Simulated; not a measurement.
# NMR shift of metallic HfOs from a Zeeman field

Aim: the contact shift that conduction electrons give to the nuclei of HfOs, and how far it is converged.

Program: an electronic-structure code. Level of theory: DFT, PBE, plane-wave PAW, default files (PAW set soft_2), collinear spin, scalar-relativistic. Results are calculated unless marked as measured.

### Step 1. The starting structure

Symmetry: Pm-3m, No. 221, cubic system. Conventional cell: a = 3.239 Å, b = 3.239 Å, c = 3.239 Å, α = 90.00°, β = 90.00°, γ = 90.00°. Nearest to Os lie 8 Hf at 2.81 Å. Nearest to Hf lie 8 Os at 2.81 Å. Farther neighbours are not listed.

As a file:

```cif
data_structure
_symmetry_space_group_name_H-M 'Pm-3m'
_symmetry_Int_Tables_number 221
_cell_length_a 3.2390
_cell_length_b 3.2390
_cell_length_c 3.2390
_cell_angle_alpha 90.000
_cell_angle_beta 90.000
_cell_angle_gamma 90.000
_cell_volume 33.98
loop_
_atom_site_label
_atom_site_type_symbol
_atom_site_symmetry_multiplicity
_atom_site_Wyckoff_symbol
_atom_site_fract_x
_atom_site_fract_y
_atom_site_fract_z
_atom_site_occupancy
Os1 Os 1 b 0.50000 0.50000 0.50000 1
Hf1 Hf 1 a 0.00000 0.00000 0.00000 1
```

The cell is an entry of the Crystallography Open Database; it need not be the form that is stable at ambient conditions.

### Step 2. Applying a field to the spins

A field acting on the spins alone polarises the electrons at the Fermi level, and through exchange the cores. The spin density that this leaves at a nucleus gives the contact field (2μ₀/3) μB ρ_s, and its ratio to B is the isotropic contact shift K; the spin-dipolar anisotropy is not included. The field, 300 T, is far above laboratory fields so that the moment stands clear of numerical noise; it splits the spins by 35 meV, against a smearing of 70 meV. The net moment comes from states near the Fermi level, so the mesh must be dense.

input.yaml reads:

```yaml
crystal:
  lattice:
    - [3.239, 0.0, 0.0]
    - [0.0, 3.239, 0.0]
    - [0.0, 0.0, 3.239]
  atoms:
    - { symbol: Os, position: [0.5, 0.5, 0.5] }
    - { symbol: Hf, position: [0.0, 0.0, 0.0] }
kpoints:
  mp_grid: { grid: [17, 17, 17] }
scf:
  lower_state_search: "off"
  occupations: { method: fermi_dirac, width: 0.07 }
  convergence: { dr2_threshold: 1.0e-10 }
hamiltonian:
  xc: pbe
output:
  efg:
    contact_densities: true
    quadrupole_moments_barn: { Os: 0.856, Hf: 3.365 }
  forces: true
  dos: { de: 0.02 }
  write_density: true
  write_potential: true
  elf: true
  volumetric_format: npy
magnetization:
  spin_polarized: true
  magnetic_field: 300
```

Started as:

```sh
> dft run input.yaml --threads 2 --pin off --max-ram 4096MiB --backend cpu --events-out ev --progress --plain --runs-dir out
```

Numbers of over 12 decimals in the logs are rounded to 6 here.

The log of the run:

```text
[a pick of lines, long numbers rounded; other set-up, energy and force rows are left out]
Functional definition: PBE
Basis set: ecut = 420 eV, 691 PW (Γ), exchange–correlation on 48×48×48 points (8 copies of the dense FFT grid, shifted against one another)
Symmetry: 48 space group operations
k-points: 165 of 4913
SCF iter   1: F=—  HF=-27109.839905 eV  |F-HF|=—  |Δ(HF+E_count)|=         —  Δρ=8.34e-2 (↑8.30e-2 ↓8.34e-2)  dr2=1.69e1  dr2_m=2.95e-5  M=0.014 μB ∫|m|=0.014 μB  β_m=1.00  ethr=3.10e-3  ⟨swp⟩=4.8  Hψ=33772  notcnv=0  defer=4
preconditioner: auto → Kerker (q_TF=auto, 2.826 Å⁻¹)  [metal: Δε(μ)=0.012 eV  Ē_g=17.923 eV  σ=0.070 eV  W_gap=0.04  n_scr=18 (ndim 8)  ℏωp=36.0 eV  f_vac=0.000  D(μ)=0.80/eV (n_scr^D=6)]
SCF iter   2: F=—  HF=-27107.583954 eV  |F-HF|=—  |Δ(HF+E_count)|=    2.26e0  Δρ=3.60e-2 (↑3.60e-2 ↓3.58e-2)  dr2=2.43e0  dr2_m=1.22e-5  M=0.006 μB ∫|m|=0.006 μB  β_m=0.30  ethr=3.10e-3  ⟨swp⟩=2.7  Hψ=18925  notcnv=0  defer=400
SCF iter   3: F=—  HF=-27105.252173 eV  |F-HF|=—  |Δ(HF+E_count)|=    2.33e0  Δρ=3.85e-2 (↑3.85e-2 ↓3.67e-2)  dr2=3.01e-2  dr2_m=4.27e-1  M=1.836 μB ∫|m|=1.836 μB  ethr=3.10e-3  ⟨swp⟩=2.0  Hψ=12670  notcnv=0  defer=400
SCF iter   4: F=—  HF=-27106.921450 eV  |F-HF|=—  |Δ(HF+E_count)|=         —  Δρ=3.74e-2 (↑3.74e-2 ↓3.44e-2)  dr2=5.23e-2  dr2_m=3.64e-1  M=0.098 μB ∫|m|=0.148 μB  β_m=0.30  ethr=7.16e-5  ⟨swp⟩=2.4  Hψ=20690  notcnv=0  defer=307
SCF iter   5: F=—  HF=-27107.059228 eV  |F-HF|=—  |Δ(HF+E_count)|=   1.38e-1  Δρ=2.67e-2 (↑2.67e-2 ↓2.51e-2)  dr2=2.99e-2  dr2_m=1.88e-1  M=0.074 μB ∫|m|=0.115 μB  β_m=0.30  ethr=7.16e-5  ⟨swp⟩=2.4  Hψ=12778  notcnv=0  defer=301
SCF iter   6: F=—  HF=-27107.147161 eV  |F-HF|=—  |Δ(HF+E_count)|=   8.79e-2  Δρ=1.82e-2 (↑1.72e-2 ↓1.82e-2)  dr2=7.80e-3  dr2_m=9.60e-2  M=0.056 μB ∫|m|=0.091 μB  β_m=0.30  ethr=7.12e-5  ⟨swp⟩=2.0  Hψ=17776  notcnv=0  defer=301
SCF iter   7: F=—  HF=-27107.180617 eV  |F-HF|=—  |Δ(HF+E_count)|=   3.35e-2  Δρ=1.32e-2 (↑1.32e-2 ↓1.23e-2)  dr2=1.55e-3  dr2_m=5.04e-2  M=0.042 μB ∫|m|=0.072 μB  β_m=0.30  ethr=1.86e-5  ⟨swp⟩=2.0  Hψ=14897  notcnv=0  defer=301
SCF iter   8: F=—  HF=-27107.198057 eV  |F-HF|=—  |Δ(HF+E_count)|=   1.74e-2  Δρ=9.41e-3 (↑9.41e-3 ↓9.07e-3)  dr2=5.96e-4  dr2_m=2.64e-2  M=0.033 μB ∫|m|=0.057 μB  β_m=0.30  ethr=3.70e-6  ⟨swp⟩=2.0  Hψ=14717  notcnv=0  defer=298
SCF iter   9: F=—  HF=-27107.217698 eV  |F-HF|=—  |Δ(HF+E_count)|=         —  Δρ=6.12e-4 (↑5.58e-4 ↓6.12e-4)  dr2=3.66e-4  dr2_m=3.38e-6  M=0.006 μB ∫|m|=0.006 μB  β_m=0.30  ethr=1.42e-6  ⟨swp⟩=5.2  Hψ=28398  notcnv=0  defer=91
SCF iter  10: F=—  HF=-27107.217652 eV  |F-HF|=—  |Δ(HF+E_count)|=   4.66e-5  Δρ=4.52e-4 (↑4.14e-4 ↓4.52e-4)  dr2=2.15e-4  dr2_m=1.75e-6  M=0.006 μB ∫|m|=0.006 μB  β_m=0.65  ethr=8.70e-7  ⟨swp⟩=1.0  Hψ=11880  notcnv=0  defer=91
SCF iter  11: F=—  HF=-27107.217594 eV  |F-HF|=—  |Δ(HF+E_count)|=   5.72e-5  Δρ=8.79e-5 (↑8.79e-5 ↓8.63e-5)  dr2=5.51e-6  dr2_m=2.87e-8  M=0.007 μB ∫|m|=0.007 μB  β_m=0.82  ethr=5.11e-7  ⟨swp⟩=2.0  Hψ=15463  notcnv=0  defer=91
SCF iter  12: F=—  HF=-27107.217601 eV  |F-HF|=—  |Δ(HF+E_count)|=   6.99e-6  Δρ=3.34e-5 (↑2.77e-5 ↓3.34e-5)  dr2=2.05e-6  dr2_m=5.46e-9  M=0.007 μB ∫|m|=0.007 μB  β_m=0.76  ethr=1.31e-8  ⟨swp⟩=2.4  Hψ=15632  notcnv=0  defer=91
SCF iter  13: F=—  HF=-27107.217599 eV  |F-HF|=—  |Δ(HF+E_count)|=   2.48e-6  Δρ=8.04e-6 (↑7.84e-6 ↓8.04e-6)  dr2=5.30e-8  dr2_m=9.03e-10  M=0.007 μB ∫|m|=0.007 μB  β_m=0.71  ethr=4.88e-9  ⟨swp⟩=2.2  Hψ=15466  notcnv=0  defer=91
SCF iter  14: F=—  HF=-27107.217599 eV  |F-HF|=—  |Δ(HF+E_count)|=   1.03e-8  Δρ=4.37e-6 (↑4.37e-6 ↓4.23e-6)  dr2=1.61e-8  dr2_m=4.25e-10  M=0.007 μB ∫|m|=0.007 μB  β_m=0.86  ethr=1.26e-10  ⟨swp⟩=2.0  Hψ=15469  notcnv=0  defer=91
SCF iter  15: F=—  HF=-27107.217599 eV  |F-HF|=—  |Δ(HF+E_count)|=   1.06e-8  Δρ=1.79e-6 (↑1.04e-6 ↓1.79e-6)  dr2=4.02e-9  dr2_m=7.12e-11  M=0.007 μB ∫|m|=0.007 μB  β_m=0.84  ethr=3.84e-11  ⟨swp⟩=2.0  Hψ=15431  notcnv=0  defer=91
SCF iter  16: F=-27107.217599 eV  HF=-27107.217599 eV  |F-HF|=1.46e-11  |Δ(HF+E_count)|=  7.42e-10  Δρ=4.12e-7 (↑2.43e-7 ↓4.12e-7)  dr2=8.37e-11  dr2_m=1.55e-11  M=0.007 μB ∫|m|=0.007 μB  β_m=0.92  ethr=1.00e-12  ⟨swp⟩=7.8  Hψ=53534  notcnv=0
SCF iter  17: F=-27107.217599 eV  HF=-27107.217599 eV  |F-HF|=7.28e-12  |Δ(HF+E_count)|=  2.55e-11  Δρ=8.24e-8 (↑8.24e-8 ↓6.95e-8)  dr2=2.38e-12  dr2_m=9.92e-13  M=0.007 μB ∫|m|=0.007 μB  β_m=0.96  ethr=1.00e-12  ⟨swp⟩=4.0  Hψ=39324  notcnv=0
SCF iter  18: F=-27107.217599 eV  HF=-27107.217599 eV  |F-HF|=3.64e-12  |Δ(HF+E_count)|=  1.82e-11  Δρ=1.23e-8 (↑1.23e-8 ↓6.55e-9)  dr2=4.26e-14  dr2_m=2.20e-14  M=0.007 μB ∫|m|=0.007 μB  β_m=0.98  ethr=1.00e-12  ⟨swp⟩=3.8  Hψ=33196  notcnv=0
SCF iter  19: F=-27107.217599 eV  HF=-27107.217599 eV  |F-HF|=7.28e-12  |Δ(HF+E_count)|=  7.28e-12  Δρ=3.05e-9 (↑2.01e-9 ↓3.05e-9)  dr2=2.18e-15  dr2_m=1.53e-15  M=0.007 μB ∫|m|=0.007 μB  ethr=1.00e-12  ⟨swp⟩=2.8  Hψ=26835  notcnv=0
SCF converged after 19 iterations
Magnetization: 0.0068 μB (21.0034 up, 20.9966 down)
Absolute magnetization: 0.0068 μB (∫|ρ↑−ρ↓|, with the PAW one-centre terms)
Per-site moments (μB) at R_I (Å): [(0.00163402, 1.157086), (0.00216642, 1.157086)]
Free energy (F): -27107.217599 eV
Fermi energy:    23.802689 eV
--- Forces (eV/Å), atoms counted from 1 ---
--- PAW observables at the nuclei: V_zz in 10²¹ V/m², potentials from the cell's mean, atoms counted from 1 ---
  atom   1  Os V_zz =    -0.000000   η = 0.0000   by run symmetry: forbidden   C_q = -0.0000 MHz
            electrostatic potential = -15464.507641 V   contact ρ = 10311566.984684 e/Å³   contact ρ_s (e/Å³): all electrons +0.012141, valence +0.015217
  atom   2  Hf V_zz =    -0.000000   η = 0.0000   by run symmetry: forbidden   C_q = -0.0000 MHz
            electrostatic potential = -14190.326244 V   contact ρ = 7528663.097940 e/Å³   contact ρ_s (e/Å³): all electrons +0.001974, valence +0.001936
--- Band table (eV; the first three rows and the last of 330) ---
  k-point 0 ↑: bands = ["-62.1496", "-37.9812", "-21.5743", "-21.5743", "-21.5743", "-6.5414", "-6.5414", "-6.5414", "12.0997", "12.0997", "12.0997", "12.1113", "12.1113", "12.1113", "12.1240", "14.7795", "18.4700", "18.4700", "22.2062", "22.2062", "22.2062", "26.3099", "26.3099", "29.8523", "29.8523", "29.8523", "31.8188", "31.8188"]
  k-point 1 ↑: bands = ["-62.1495", "-37.9807", "-21.5769", "-21.5739", "-21.5739", "-6.5558", "-6.5411", "-6.5411", "12.0987", "12.1002", "12.1002", "12.1097", "12.1114", "12.1114", "12.1233", "14.8597", "18.5081", "18.5301", "22.1950", "22.1950", "22.2316", "26.2012", "26.3438", "29.3623", "29.3623", "29.7883", "31.5308", "32.3909"]
  k-point 2 ↑: bands = ["-62.1492", "-37.9793", "-21.5847", "-21.5728", "-21.5728", "-6.5968", "-6.5403", "-6.5403", "12.0958", "12.1011", "12.1011", "12.1053", "12.1121", "12.1121", "12.1215", "15.0966", "18.6213", "18.7020", "22.1645", "22.1645", "22.3058", "25.8930", "26.4311", "28.5050", "28.5050", "29.6051", "30.8283", "33.4931"]
  k-point 164 ↓: bands = ["-62.1064", "-37.8986", "-21.6073", "-21.6072", "-21.6072", "-6.8233", "-6.8233", "-6.8222", "12.1271", "12.1299", "12.1299", "12.1299", "12.1623", "12.1623", "12.1625", "20.5269", "20.6147", "20.6147", "21.7418", "21.7704", "21.7704", "24.5122", "24.5122", "28.2929", "30.0712", "30.0712", "32.3650", "34.5361"]
```

The job ended after 48 s (2 threads of Arm Neoverse N1, shared host; peak memory 0.57 GiB).

The moment is 0.00676 μB a cell, a spin susceptibility of 6.29 × 10⁻⁶ emu per mole of atoms. With 7.769 T for 1 e/Å³:

```csv
site,nucleus,contact shift (ppm),from valence states,rest (mostly cores)
Os,189Os,314,394,-80
Hf,177Hf,51,50,1.0
```

The split depends on the files: semicore shells that they treat as valence count in the first part.

### Step 3. Is the response linear?

The shift is a ratio that holds only while the moment grows in step with the field, so the field is doubled.

input.yaml: that of step 2 with these lines changed.

```diff
@@ -21,9 +21,4 @@
   forces: true
-  dos: { de: 0.02 }
-  write_density: true
-  write_potential: true
-  elf: true
-  volumetric_format: npy
 magnetization:
   spin_polarized: true
-  magnetic_field: 300
+  magnetic_field: 600
```

The log of the run:

```text
[a pick of lines, long numbers rounded; other set-up, energy and force rows are left out]
[...]
Basis set: ecut = 420 eV, 691 PW (Γ), exchange–correlation on 48×48×48 points (8 copies of the dense FFT grid, shifted against one another)
[... 1 set-up line as in the run before ...]
k-points: 165 of 4913
[...]
SCF converged after 18 iterations
Magnetization: 0.0135 μB (21.0067 up, 20.9933 down)
Absolute magnetization: 0.0135 μB (∫|ρ↑−ρ↓|, with the PAW one-centre terms)
Per-site moments (μB) at R_I (Å): [(0.00324906, 1.157086), (0.00430728, 1.157086)]
Free energy (F): -27107.217775 eV
Fermi energy:    23.801222 eV
--- Forces (eV/Å), atoms counted from 1 ---
[...]
atom   1  Os V_zz =    -0.000000   η = 0.0000   by run symmetry: forbidden   C_q = -0.0000 MHz
[...]
atom   2  Hf V_zz =    +0.000000   η = 0.0000   by run symmetry: forbidden   C_q = +0.0000 MHz
[...]
```

The job ended after 41 s (2 threads; peak memory 0.58 GiB).

The moment goes from 0.00676 to 0.0135 μB, a factor of 1.99, and the shift of Os from 314 to 316 ppm. The response is not linear at these fields: Hf moves by +4 ppm, so the values depend on the field used.

### Step 4. Other settings

Each row names what differs in the settings from the first run, the PAW files staying the same unless named (PBE, default files (PAW set soft_2), mesh 17×17×17, fermi dirac smearing of 0.07 eV, cutoff 420 eV, 300 T). Shifts in ppm; times on 2 threads of Arm Neoverse N1, shared host.

```csv
run,time,χ_s (10⁻⁶ emu/mol),Os,Hf
first run,48 s,6.29,314,51
mesh 9×9×9,16 s,9.27,2580,-106
volume × 0.960,41 s,6.13,110,75
"JTH files, cutoff 1230 eV",1.7 min,6.28,408,76
fermi dirac 0.2 eV,42 s,7.19,1310,286
"r2SCAN, cutoff 500 eV",95 s,5.80,-106,448
```

### Step 5. Results

```yaml
189os_contact_shift: 314 ppm
177hf_contact_shift: 51 ppm
spin_susceptibility: 6.29 × 10⁻⁶ emu per mole of atoms
```

The spin part of the Knight shift is 314 ppm on Os and 51 ppm on Hf in the first run. For its size, with shifts under 60 ppm counted as 60, Hf moves most with the settings. Widening the smearing to 0.2 eV changes the shift of Hf by +235 ppm. No row of the table has a finer mesh on this cell, so the value may still hold a sampling error; the coarser mesh 9×9×9 differs by -157 ppm on Hf. Another functional changes the shift of Hf by +397 ppm (r2SCAN, with its higher cutoff). Other files change the shift of Hf by +24 ppm (JTH files, with their own cutoff). Over the rows of this table on the first cell the shift spans -106 to 2580 ppm on Os and -106 to 448 ppm on Hf. On Os and Hf the runs differ even in sign. 1 further run of this session (failed, refused or on trial settings) is not shown. The orbital shift is left out; on d- and f-block metals such as Os and Hf it can be large. Spin-orbit coupling is missing.

[Logs are printed without paths, hosts, clocks, repeated set-up lines and the standing remarks that a program may print on its own settings, such as how far it seeks lower states.]

[Hosts, paths, dates, database ids (printed as entryN), source tags and the programs' standing remarks are cut or masked in the printed files.]
